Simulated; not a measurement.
# CdCl2: complex band structure, part 2 of 2

How good a tunnel barrier is CdCl2, and along which direction does it leak most?

PBE DFT, plane waves, PAW files (the session's first sound run).

So far. Step 7 (Decaying states in the gap, plane (100), k-mesh 6×5×6): At the listed wavevectors the last open channel is at -0.10 eV and the next at +3.00 eV on the grid. At +1.50 eV, the grid energy nearest the filling level (the middle of the gap on the SCF mesh), the slowest state at the listed wavevectors decays with κ = 0.270 Å⁻¹, its amplitude falling by e over 3.7 Å; the first such run, plane (010), gave 0.269 Å⁻¹.

## (9) Band edges at another level

Against step 2, at the same geometry, the functional changes.

Total energies of two functionals don't compare.

This step: LDA DFT, plane waves, PAW files.

The edges again with LDA, at the same atoms.

File input.yaml:

```yaml
crystal:
  lattice:
    - [4.1121126464, 0.0, 0.0]
    - [0.0065582413, 4.1153027394, 0.0]
    - [0.0377306957, 0.0223265888, 5.167053538]
  atoms:
    - { symbol: Cd, position: [0.83487834, 0.15918511, 0.99284558] }
    - { symbol: Cl, position: [0.33037814, 0.16628932, 0.2662426] }
    - { symbol: Cl, position: [0.82063552, 0.66166458, 0.72032984] }
kpoints:
  mp_grid: { grid: [6, 6, 5] }
  band_path: { path: [VBM, CBM], npoints: 30 }
scf:
  occupations: { method: fixed }
hamiltonian:
  xc: lda
output:
  eigenvalues: true
```

Command:

```
> dft run input.yaml --threads 2 --pin off --max-ram 4096MiB --backend cpu --events-out ev --progress --plain --runs-dir out
```

It took 28 s on 2 threads of Intel Xeon 6975P-C (Granite Rapids), shared host; peak memory 0.47 GiB; 51 s of CPU time.

Numbers from this step:

* free energy: -10208.8136 eV
* Fermi energy: 2.006 eV
* gap on the k-mesh: 2.640 eV
* gap on path: 2.640 eV, by band count; negative where bands overlap
* direct gap on path: 2.640 eV

Levels at VBM (eV): -6.65, -6.65, -6.42, -6.31, -6.19, -2.42, -1.44, -1.43, -0.09, 0.00, 0.00, 2.64, 5.73, 7.83.

The searched edges give 2.64 eV, as on the mesh.

Between step 2 and this run (LDA) the value for the gap on path moves from 2.98 eV to 2.64 eV.

## (10) Complex bands at another level

This step: LDA DFT, plane waves, PAW files; complex bands by layer matching along the plane's normal.

The complex bands at that level, over its own gap, at (0, 0) and (0.5, 0).

File input.yaml:

```yaml
crystal:
  lattice:
    - [5.1672395287, 0.0, 0.0]
    - [0.0300262587, 4.1120030205, 0.0]
    - [-0.017829272, -0.006428225, 4.1152643223]
  atoms:
    - { symbol: Cd, position: [0.00715442, 0.16512166, 0.15918511] }
    - { symbol: Cl, position: [0.7337574, 0.66962186, 0.16628932] }
    - { symbol: Cl, position: [0.27967016, 0.17936448, 0.66166458] }
kpoints:
  mp_grid: { grid: [5, 6, 6] }
scf:
  occupations: { method: fixed }
hamiltonian:
  xc: lda
output:
  eigenvalues: true
  transmission:
    leads: [[0, 0]]
    kpoints: [[0.0, 0.0], [0.5, 0.0]]
    e_range: [-1.0, 3.64]
    de: 0.09
```

Elapsed: 30 s, on 2 threads; peak memory 0.57 GiB.

This step gave:

```
level to which the leads are filled                       : 1.320 eV from the Fermi level
decay constant at the filling level, zone centre          : 0.245 Å⁻¹
decay constant at the filling level, slowest listed point : 0.245 Å⁻¹
```

K parallel (0, 0); values up to 1.5 1/Å, a degenerate pair printed once or twice; energies at which all values exceed this have no row. Table of Im kz of the slowest decaying states by energy, zero at the highest filled level on the SCF mesh:

```tsv
energy (eV)	decay 1 (Å⁻¹)	decay 2 (Å⁻¹)	decay 3 (Å⁻¹)	decay 4 (Å⁻¹)
-1.0000	0.262	1.09	1.29	1.35
-0.7300	0.243	0.315	1.07	1.30
-0.4600	0.248	0.353	1.05	1.25
-0.2800	0.104	0.372	1.04	1.21
-0.0100	0.182	0.389	1.02	1.13
0.2600	0.162	0.392	0.662	0.974
0.5300	0.210	0.458	0.894	0.969
0.7100	0.228	0.493	0.927	0.952
0.9800	0.242	0.540	0.923	0.962
1.2500	0.246	0.545	0.621	0.887
1.5200	0.240	0.534	0.734	0.828
1.7900	0.225	0.530	0.802	1.01
1.9700	0.209	0.528	0.815	1.02
2.2400	0.172	0.522	0.838	1.02
2.5100	0.104	0.515	0.872	1.02
2.7800	0.505	0.928	0.929	1.02
2.9600	0.497	0.869	0.944	1.02
3.2300	0.483	0.821	0.944	1.01
3.5000	0.466	0.786	0.935	1.01
```

K parallel (0.5, 0); values up to 1.5 1/Å, a degenerate pair printed once or twice; energies at which all values exceed this have no row. Table of Im kz of the slowest decaying states by energy, zero at the highest filled level on the SCF mesh:

```tsv
energy (eV)	decay 1 (Å⁻¹)	decay 2 (Å⁻¹)	decay 3 (Å⁻¹)	decay 4 (Å⁻¹)
-1.0000	0.0484	0.514	0.922	0.940
-0.7300	0.435	0.437	0.731	0.837
-0.4600	0.276	0.365	0.668	0.720
-0.2800	0.209	0.367	0.641	0.767
-0.0100	0.419	0.444	0.481	0.571
0.2600	0.425	0.562	0.564	0.597
0.5300	0.425	0.571	0.626	0.662
0.7100	0.424	0.578	0.651	0.693
0.9800	0.423	0.589	0.676	0.728
1.2500	0.421	0.597	0.644	0.736
1.5200	0.417	0.603	0.621	0.772
1.7900	0.412	0.600	0.607	0.790
1.9700	0.408	0.585	0.608	0.799
2.2400	0.400	0.560	0.609	0.808
2.5100	0.390	0.531	0.608	0.812
2.7800	0.377	0.496	0.605	0.814
2.9600	0.367	0.469	0.602	0.813
3.2300	0.349	0.419	0.595	0.810
3.5000	0.325	0.352	0.585	0.805
```

At the listed wavevectors the last open channel is at -0.01 eV and the next at +2.69 eV on the grid. At +1.34 eV, the grid energy nearest the filling level (the middle of the gap on the SCF mesh), the slowest state at the listed wavevectors decays with κ = 0.245 Å⁻¹, its amplitude falling by e over 4.1 Å; the first such run, plane (010), gave 0.269 Å⁻¹.

## (11) A repeat with changed settings

This step: PBE DFT, plane waves, PAW files; complex bands by layer matching along the plane's normal; changed: output.transmission.leads = [[0, 6]], scf.max_iter = 80.

This run repeats an earlier one, its twin (the complex run, plane (010)), with two settings changed (output.transmission.leads, scf.max_iter; files written aside). The setting was drawn as a possible misstep, on purpose. Where the input is shown as a difference, that is against the step before, not the twin.

input.yaml, the sections that differ from step 10:

```yaml
scf:
  occupations: { method: fixed }
  max_iter: 80
hamiltonian:
  xc: pbe
output:
  eigenvalues: true
  transmission:
    leads: [[0, 6]]
    kpoints: [[0.0, 0.0], [0.5, 0.0]]
    e_range: [-1.0, 3.98]
    de: 0.1
# crystal, kpoints: as in step 10
```

Wall time 0.1 s (2 threads); peak memory 0.12 GiB.

The input was rejected at the start.

The program's message: “Error: inconsistent input (output.transmission.leads, crystal): the lead [0, 6] names a site that the cell does not have: it has 3, counted from 0.”

The change that led to it: output.transmission.leads = [[0, 6]].

## (12) Summary of results

| Item | Value |
| --- | --- |
| band gap | 2.98 eV |
| least decay constant at mid-gap, normal to (010) | 0.269 Å⁻¹ |
| least decay constant at mid-gap, normal to (001) | 0.303 Å⁻¹ |
| least decay constant at mid-gap, normal to (100) | 0.270 Å⁻¹ |
| least decay constant on a mesh, normal to (010) | 0.269 Å⁻¹ |
| least decay constant on a mesh, normal to (001) | 0.303 Å⁻¹ |
| least decay constant on a mesh, normal to (100) | 0.270 Å⁻¹ |
| least decay constant, LDA | 0.245 Å⁻¹ |

In words: With PBE, the slowest decay at the wavevectors tried is κ = 0.269 Å⁻¹, normal to (010). Through such a film the transmission near mid-gap falls as exp(−2κd), a factor of ten every 4.3 Å. The directions tried decay at nearly the same rate. A free electron under a barrier of half the gap would need a mass of 0.19 mₑ to decay at this rate. With LDA the gap goes from 2.98 to 2.64 eV and the decay constant, over the first 2 listed wavevectors, from 0.269 to 0.245 Å⁻¹. A semilocal functional narrows gaps, so real decay constants are likely larger.

[Logs are printed without paths, hosts, clocks, repeated set-up lines and the standing remarks that a program may print on its own settings, such as how far it seeks lower states.]

[Hosts, paths, dates, database ids (printed as entryN), source tags and the programs' standing remarks are cut or masked in the printed files.]
